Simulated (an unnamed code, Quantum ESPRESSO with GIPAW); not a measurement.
## K3GaF6: from the crystal structure to its NMR spectrum

The task is to compute NMR shifts of K3GaF6 site by site and to simulate its spectra.

Method: DFT, PBEsol, plane-wave PAW (pslibrary 1.0.0 recipes), scalar-relativistic, GIPAW; a patched development version of the program, in Quantum ESPRESSO with GIPAW 8.0dev (patched build).

## 1. Set-up

It takes space group Fm-3m (No. 225, cubic). The conventional cell has a = 8.665 Å, b = 8.665 Å, c = 8.665 Å, α = 90.00°, β = 90.00°, γ = 90.00°. Nearest to Ga lie 6 F at 1.90 Å. Nearest to K lie 6 F at 2.43 Å. K has 12 F at 3.08 Å nearest. Nearest to F lie 1 Ga at 1.90 Å and 5 K at 2.43 to 3.08 Å. Farther neighbours and most contacts between anions are not listed.

The cell is an entry of the Crystallography Open Database; it need not be the form that is stable at ambient conditions.

This structure had its atoms relaxed beforehand (DFT, PBEsol, plane-wave PAW (pslibrary 1.0.0 recipes), Quantum ESPRESSO with GIPAW), starting from the database entry, since shieldings follow bond lengths closely.

## 2. Self-consistent run

GIPAW is a response on top of the ground state, so the wavefunctions come first. Their errors pass straight into the induced current, hence the tight threshold. No empty states are asked for: the response is solved without them. The mesh has a spacing of 0.42 Å⁻¹ at most. The PAW files were made with ld1.x from the pslibrary 1.0.0 recipes, with GIPAW reconstruction switched on (the recipe of F slightly mended, as the packaged one fails to give a sound file).

Contents of scf.in:

```
&control
  calculation = 'scf'
  prefix = 'x'
  outdir = './tmp/'
  pseudo_dir = './'
/
&system
  ibrav = 0
  nat = 10
  ntyp = 3
  ecutwfc = 70
  ecutrho = 420
  nbnd = 41
/
&electrons
  conv_thr = 1.0d-10
  mixing_beta = 0.7
  electron_maxstep = 100
/
ATOMIC_SPECIES
  Ga 69.723 Ga.pbesol-dn-kjpaw_psl.1.0.0-gipaw.UPF
  K 39.098 K.pbesol-spn-kjpaw_psl.1.0.0-gipaw.UPF
  F 18.998 F.pbesol-n-kjpaw_psl.1.0.0-gipaw.UPF
CELL_PARAMETERS angstrom
  0.00000000 4.33245000 4.33245000
  4.33245000 0.00000000 4.33245000
  4.33245000 4.33245000 0.00000000
ATOMIC_POSITIONS crystal
  Ga 0.50000000 0.50000000 0.50000000
  K -0.00000000 -0.00000000 0.00000000
  K 0.75000000 0.75000000 0.75000000
  K 0.25000000 0.25000000 0.25000000
  F 0.71910493 0.71910493 0.28089507
  F 0.28089507 0.28089507 0.71910493
  F 0.71910493 0.28089507 0.71910493
  F 0.28089507 0.71910493 0.71910493
  F 0.28089507 0.71910493 0.28089507
  F 0.71910493 0.28089507 0.28089507
K_POINTS automatic
  3 3 3 0 0 0
```

Started as:

```console
mpirun -np 4 pw.x -nk 4 -in scf.in > scf.out
```

Output:

```text
[...]
as large as its charge; the limit is 4.5
     Functions over the limit replaced by smooth ones with the moment of the charge, as mend_augmentation asks: 1
     This moves results (see INPUT_PW). Waves and levels in the save fit builds from 8.0dev_s219 on
     using ibrav=0 with symmetry is DISCOURAGED, use correct ibrav instead

     bravais-lattice index     =            0
     lattice parameter (alat)  =      11.5784  a.u.
     unit-cell volume          =    1097.5575 (a.u.)^3
     number of atoms/cell      =           10
     number of atomic types    =            3
     number of electrons       =        82.00
     number of Kohn-Sham states=           41
     kinetic-energy cutoff     =      70.0000  Ry
     charge density cutoff     =     420.0000  Ry
     scf convergence threshold =      1.0E-10
     mixing beta               =       0.7000
     number of iterations used =            8  plain     mixing
     Exchange-correlation= SLA-PW-PSX-PSC
                           (   1   4  10   8   0   0   0)
[...]
Ga               13.00    69.72300     Ga( 1.00)
     K                 9.00    39.09800     K ( 1.00)
     F                 7.00    18.99800     F ( 1.00)

     48 Sym. Ops., with inversion, found
[...]
number of k points=     4
[...]
Dense  grid:   159733 G-vectors     FFT dimensions: (  75,  75,  75)

     Smooth grid:    87027 G-vectors     FFT dimensions: (  64,  64,  64)

     Initial potential from superposition of free atoms

     starting charge      81.9416, renormalised to      82.0000
     Starting wfcs are   57 randomized atomic wfcs

     Self-consistent Calculation

     iteration #  1     ecut=    70.00 Ry     beta= 0.70
     Davidson diagonalization with overlap
     ethr =  1.00E-02,  avg # of iterations =  1.8

     total energy              =    -962.06865532 Ry
     estimated scf accuracy    <       1.24489801 Ry

     iteration #  2     ecut=    70.00 Ry     beta= 0.70
     Davidson diagonalization with overlap
     ethr =  1.52E-03,  avg # of iterations =  5.0

     total energy              =    -962.55971201 Ry
     estimated scf accuracy    <       1.52303207 Ry

     iteration #  3     ecut=    70.00 Ry     beta= 0.70
     Davidson diagonalization with overlap
     ethr =  1.52E-03,  avg # of iterations =  3.0

     total energy              =    -962.83586818 Ry
     estimated scf accuracy    <       0.03635337 Ry

[...]
total energy              =    -962.85276565 Ry
[...]
iteration # 16     ecut=    70.00 Ry     beta= 0.70
     Davidson diagonalization with overlap
     ethr =  1.02E-12,  avg # of iterations =  1.0

     total energy              =    -962.85276565 Ry
     estimated scf accuracy    <          3.8E-10 Ry

     iteration # 17     ecut=    70.00 Ry     beta= 0.70
     Davidson diagonalization with overlap
     ethr =  4.62E-13,  avg # of iterations =  5.2

     End of self-consistent calculation
     [one-electron energies left out]

!    total energy              =    -962.85276565 Ry
     total all-electron energy =     -8689.397436 Ry
     estimated scf accuracy    <          1.6E-11 Ry

     The total energy is the sum of the following terms:
     one-electron contribution =    -368.27537622 Ry
     hartree contribution      =     237.13385158 Ry
     xc contribution           =    -128.71802225 Ry
     ewald contribution        =    -367.10572018 Ry
     one-center paw contrib.   =    -335.88749858 Ry

     convergence has been achieved in  17 iterations
[...]
JOB DONE.
```

Elapsed: 43 s, on 4 MPI ranks of Arm Neoverse V1, shared host; peak memory 1.2 GiB.

It converged in 17 cycles to an estimated accuracy of 2e-11 Ry, on 4 irreducible k-points.

## 3. Shieldings

The job finds the current that a weak uniform field induces (applied as a long wave, q_gipaw) and the field that this current makes at each nucleus. On atoms with p or d valence electrons much of the paramagnetic part arises close to the nucleus, where the PAW partial waves rebuild the true states. pawproj makes the reconstruction use the PAW data sets' own projectors.

Contents of nmr.in:

```
&inputgipaw
  job = 'nmr'
  prefix = 'x'
  tmp_dir = './tmp/'
  restart_mode = 'from_scratch'
  verbosity = 'low'
  q_gipaw = 0.01
  spline_ps = .true.
  conv_threshold = 1.0d-11
  use_nmr_macroscopic_shape = .false.
  pawproj(1) = .true.
  pawproj(2) = .true.
  pawproj(3) = .true.
/
```

Started as:

```console
mpirun -np 4 gipaw.x -in nmr.in > nmr.out
```

Output:

```text
[banner, memory and clock lines left out]
[a note of our patched build left out]

     Parallelizing q-star over 1 images

     IMPORTANT: XC functional enforced from input :
     Exchange-correlation= PBESOL
                           (   1   4  10   8   0   0   0)
     Any further DFT definition will be discarded
     Please, verify this is what you really want

     In Ga.pbesol-dn-kjpaw_psl.1.0.0-gipaw.UPF the largest augmentation function (projectors 3 and 5, L = 1) is 7.7 times
     as large as its charge; the limit is 4.5
     Functions over the limit replaced by smooth ones with the moment of the charge, as in the saved run: 1

[...]
projs nearly linearly dependent: l=0  n1,n2= 1, 2  s=  0.99583929
[...]
alpha_pv=     52.5220 eV

     spline_ps is .false., expect some extrapolation errors

     q-space interpolation up to    84.00 Rydberg

     GIPAW job: nmr
     NMR macroscopic correction: no
[...]
Computing the magnetic susceptibility     isolve=0    ethr=  0.1000E-10
     Starting from scratch
     k-point #    1 of     4      pool #  1    cpu time:       2.0
[...]
End of magnetic susceptibility calculation

     f-sum rule (1st term):
           -68.6721         -0.0000         -0.0000
            -0.0000        -68.6721         -0.0000
            -0.0000         -0.0000        -68.6721

     f-sum rule (2nd term):
            -2.5011          0.0000         -0.0000
             0.0000         -2.5011          0.0000
            -0.0000          0.0000         -2.5011

     f-sum rule (should be   -71.1694):
           -71.1731         -0.0000         -0.0000
            -0.0000        -71.1731         -0.0000
            -0.0000         -0.0000        -71.1731

[... susceptibilities left out ...]
     Contributions to the NMR chemical shifts: -------------------------------

     Macroscopic shape contribution in ppm:                    0.00
             0.0000          0.0000          0.0000
             0.0000          0.0000          0.0000
             0.0000          0.0000          0.0000

     Core contribution in ppm:

     Atom  1  Ga  pos: (  0.707107  0.707107  0.707107)  core sigma:        2361.94
     Atom  2  K   pos: (  0.000000  0.000000  0.000000)  core sigma:        1192.38
     Atom  3  K   pos: (  1.060660  1.060660  1.060660)  core sigma:        1192.38
     Atom  4  K   pos: (  0.353553  0.353553  0.353553)  core sigma:        1192.38
     Atom  5  F   pos: (  0.707107  0.707107  1.016968)  core sigma:         305.83
     Atom  6  F   pos: (  0.707107  0.707107  0.397246)  core sigma:         305.83
     Atom  7  F   pos: (  0.707107  1.016968  0.707107)  core sigma:         305.83
     Atom  8  F   pos: (  1.016968  0.707107  0.707107)  core sigma:         305.83
     Atom  9  F   pos: (  0.707107  0.397246  0.707107)  core sigma:         305.83
     Atom 10  F   pos: (  0.397246  0.707107  0.707107)  core sigma:         305.83

     Bare contribution in ppm:

     Atom  1  Ga  pos: (  0.707107  0.707107  0.707107)  bare sigma:        -243.37
[...]
Atom  2  K   pos: (  0.000000  0.000000  0.000000)  bare sigma:         113.62
[...]
Atom  3  K   pos: (  1.060660  1.060660  1.060660)  bare sigma:         126.59
[...]
Atom  4  K   pos: (  0.353553  0.353553  0.353553)  bare sigma:         126.59
[...]
Atom  5  F   pos: (  0.707107  0.707107  1.016968)  bare sigma:          89.00
[...]
Atom  6  F   pos: (  0.707107  0.707107  0.397246)  bare sigma:          89.00
[...]
Atom  7  F   pos: (  0.707107  1.016968  0.707107)  bare sigma:          89.00
[...]
Atom  8  F   pos: (  1.016968  0.707107  0.707107)  bare sigma:          89.00
[...]
Atom  9  F   pos: (  0.707107  0.397246  0.707107)  bare sigma:          89.00
[...]
Atom 10  F   pos: (  0.397246  0.707107  0.707107)  bare sigma:          89.00
[...]
Diamagnetic contribution in ppm:

     Atom  1  Ga  pos: (  0.707107  0.707107  0.707107)  dia sigma:         252.84
[...]
Atom  2  K   pos: (  0.000000  0.000000  0.000000)  dia sigma:          -3.50
[...]
Atom  3  K   pos: (  1.060660  1.060660  1.060660)  dia sigma:          -3.50
[...]
Atom  4  K   pos: (  0.353553  0.353553  0.353553)  dia sigma:          -3.50
[...]
Atom  5  F   pos: (  0.707107  0.707107  1.016968)  dia sigma:          43.00
[...]
Atom  6  F   pos: (  0.707107  0.707107  0.397246)  dia sigma:          43.00
[...]
Atom  7  F   pos: (  0.707107  1.016968  0.707107)  dia sigma:          43.00
[...]
Atom  8  F   pos: (  1.016968  0.707107  0.707107)  dia sigma:          43.00
[...]
Atom  9  F   pos: (  0.707107  0.397246  0.707107)  dia sigma:          43.00
[...]
Atom 10  F   pos: (  0.397246  0.707107  0.707107)  dia sigma:          43.00
[...]
Paramagnetic contribution in ppm:

     Atom  1  Ga  pos: (  0.707107  0.707107  0.707107)  para sigma:       -1748.41
[...]
Atom  2  K   pos: (  0.000000  0.000000  0.000000)  para sigma:        -257.57
[...]
Atom  3  K   pos: (  1.060660  1.060660  1.060660)  para sigma:        -178.69
[...]
Atom  4  K   pos: (  0.353553  0.353553  0.353553)  para sigma:        -178.69
[...]
Atom  5  F   pos: (  0.707107  0.707107  1.016968)  para sigma:         140.79
[...]
Atom  6  F   pos: (  0.707107  0.707107  0.397246)  para sigma:         140.79
[...]
Atom  7  F   pos: (  0.707107  1.016968  0.707107)  para sigma:         140.79
[...]
Atom  8  F   pos: (  1.016968  0.707107  0.707107)  para sigma:         140.79
[...]
Atom  9  F   pos: (  0.707107  0.397246  0.707107)  para sigma:         140.79
[...]
Atom 10  F   pos: (  0.397246  0.707107  0.707107)  para sigma:         140.79
[...]
Paramagnetic US occ-occ contribution in ppm:

     Atom  1  Ga  pos: (  0.707107  0.707107  0.707107)  para_oo sigma:          -6.43
[...]
Atom  2  K   pos: (  0.000000  0.000000  0.000000)  para_oo sigma:          -4.03
[...]
Atom  3  K   pos: (  1.060660  1.060660  1.060660)  para_oo sigma:          -0.52
[...]
Atom  4  K   pos: (  0.353553  0.353553  0.353553)  para_oo sigma:          -0.52
[...]
Atom  5  F   pos: (  0.707107  0.707107  1.016968)  para_oo sigma:           3.34
[...]
Atom  6  F   pos: (  0.707107  0.707107  0.397246)  para_oo sigma:           3.34
[...]
Atom  7  F   pos: (  0.707107  1.016968  0.707107)  para_oo sigma:           3.34
[...]
Atom  8  F   pos: (  1.016968  0.707107  0.707107)  para_oo sigma:           3.34
[...]
Atom  9  F   pos: (  0.707107  0.397246  0.707107)  para_oo sigma:           3.34
[...]
Atom 10  F   pos: (  0.397246  0.707107  0.707107)  para_oo sigma:           3.34
[...]
Paramagnetic US L_R Q_R contribution in ppm:

     Atom  1  Ga  pos: (  0.707107  0.707107  0.707107)  para_lq sigma:        1092.34
[...]
Atom  2  K   pos: (  0.000000  0.000000  0.000000)  para_lq sigma:          96.29
[...]
Atom  3  K   pos: (  1.060660  1.060660  1.060660)  para_lq sigma:         104.67
[...]
Atom  4  K   pos: (  0.353553  0.353553  0.353553)  para_lq sigma:         104.67
[...]
Atom  5  F   pos: (  0.707107  0.707107  1.016968)  para_lq sigma:        -295.83
[...]
Atom  6  F   pos: (  0.707107  0.707107  0.397246)  para_lq sigma:        -295.83
[...]
Atom  7  F   pos: (  0.707107  1.016968  0.707107)  para_lq sigma:        -295.83
[...]
Atom  8  F   pos: (  1.016968  0.707107  0.707107)  para_lq sigma:        -295.83
[...]
Atom  9  F   pos: (  0.707107  0.397246  0.707107)  para_lq sigma:        -295.83
[...]
Atom 10  F   pos: (  0.397246  0.707107  0.707107)  para_lq sigma:        -295.83
[...]
Total NMR chemical shifts in ppm: ---------------------------------------
     (adopting the Simpson convention for anisotropy and asymmetry)-----------

     Atom  1  Ga  pos: (  0.707107  0.707107  0.707107)  Total sigma:        1708.91
          1708.9117          0.0000          0.0000
             0.0000       1708.9117          0.0000
             0.0000          0.0000       1708.9117

     Ga      1    anisotropy:      0.00    eta:    0.0000
[...]
Atom  2  K   pos: (  0.000000  0.000000  0.000000)  Total sigma:        1137.19
          1137.1873          0.0000          0.0000
             0.0000       1137.1873          0.0000
             0.0000          0.0000       1137.1873

     K       2    anisotropy:      0.00    eta:    0.0000
[...]
Atom  3  K   pos: (  1.060660  1.060660  1.060660)  Total sigma:        1240.92
          1240.9206         -0.0000         -0.0000
            -0.0000       1240.9206         -0.0000
            -0.0000         -0.0000       1240.9206

     K       3    anisotropy:      0.00    eta:    0.0000
[...]
Atom  4  K   pos: (  0.353553  0.353553  0.353553)  Total sigma:        1240.92
[... its tensor is left out ...]
     Atom  5  F   pos: (  0.707107  0.707107  1.016968)  Total sigma:         286.11
           246.6477         -0.0000          0.0000
            -0.0000        246.6477          0.0000
            -0.0000          0.0000        365.0438

     F       5    anisotropy:    118.40    eta:    0.0000
[...]
Atom  6  F   pos: (  0.707107  0.707107  0.397246)  Total sigma:         286.11
[... its tensor is left out ...]
     Atom  7  F   pos: (  0.707107  1.016968  0.707107)  Total sigma:         286.11
[... its tensor is left out ...]
     Atom  8  F   pos: (  1.016968  0.707107  0.707107)  Total sigma:         286.11
[... its tensor is left out ...]
     Atom  9  F   pos: (  0.707107  0.397246  0.707107)  Total sigma:         286.11
[... its tensor is left out ...]
     Atom 10  F   pos: (  0.397246  0.707107  0.707107)  Total sigma:         286.11
[... its tensor is left out ...]
```

It took 4.9 min on 4 MPI ranks; peak memory 0.72 GiB; 20 min of CPU time.

The f-sum rule is met to 0.0037 of 71.2 (0.005 %). Converged shieldings require that this miss be small, but a small miss does not prove them. This build smooths some augmentation functions of the files as it reads them, which, it says, moves results; by how much was not measured here.

From the symmetric part of each tensor, with principal values σ11 ≤ σ22 ≤ σ33: σ_iso is their mean, the span is σ33 − σ11 and the skew 3(σ_iso − σ22)/span. (gipaw.x prints an anisotropy in another convention.)

| site | atom no. | atoms in cell | σ_iso (ppm) | span (ppm) | skew |
| --- | --- | --- | --- | --- | --- |
| Ga | 1 | 1 | 1709 | 0 | - |
| K(1) | 2 | 1 | 1137.2 | 0.0 | - |
| K(2) | 3 | 2 | 1240.9 | 0.0 | - |
| F | 5 | 6 | 286.1 | 118.4 | 1.00 |

The macroscopic shape term is switched off. For a spherical sample the valence susceptibility of this run would add about 6 ppm to every site, a rough estimate, since the susceptibility converges slowly and lacks part of the PAW terms. Differences within the crystal don't depend on it, but shieldings of different compounds can't be compared to better than a few ppm without it.

Ga, K(1) and K(2) sit on cubic site symmetry, where the tensor must be isotropic. An axis of order three or more runs through F, so two principal values coincide and the skew is ±1. In this run the largest span is that of F (site symmetry 4mm), with principal values 246.6, 246.6 and 365.0 ppm. On F the most shielded direction lies along its short bond to Ga: a field along the bond can't mix the bonding orbital with those across it, so the paramagnetic term is smallest there.

The quadrupolar nuclei (71Ga and 39K) sit on sites where the field gradient vanishes by symmetry, so they have no quadrupolar coupling.

(Part 1 of 2 ends here.)

[Banner, clock, file and message-heading lines were taken out of the pw.x and gipaw.x logs.]

[Logs are printed without paths, hosts, clocks, repeated set-up lines and the standing remarks that a program may print on its own settings, such as how far it seeks lower states.]

[Hosts, paths, dates, database ids (printed as entryN), source tags and the programs' standing remarks are cut or masked in the printed files.]

[Where no reference line passes its bar on scatter, no shift is given, so a measured shift of this compound may stand uncompared.]
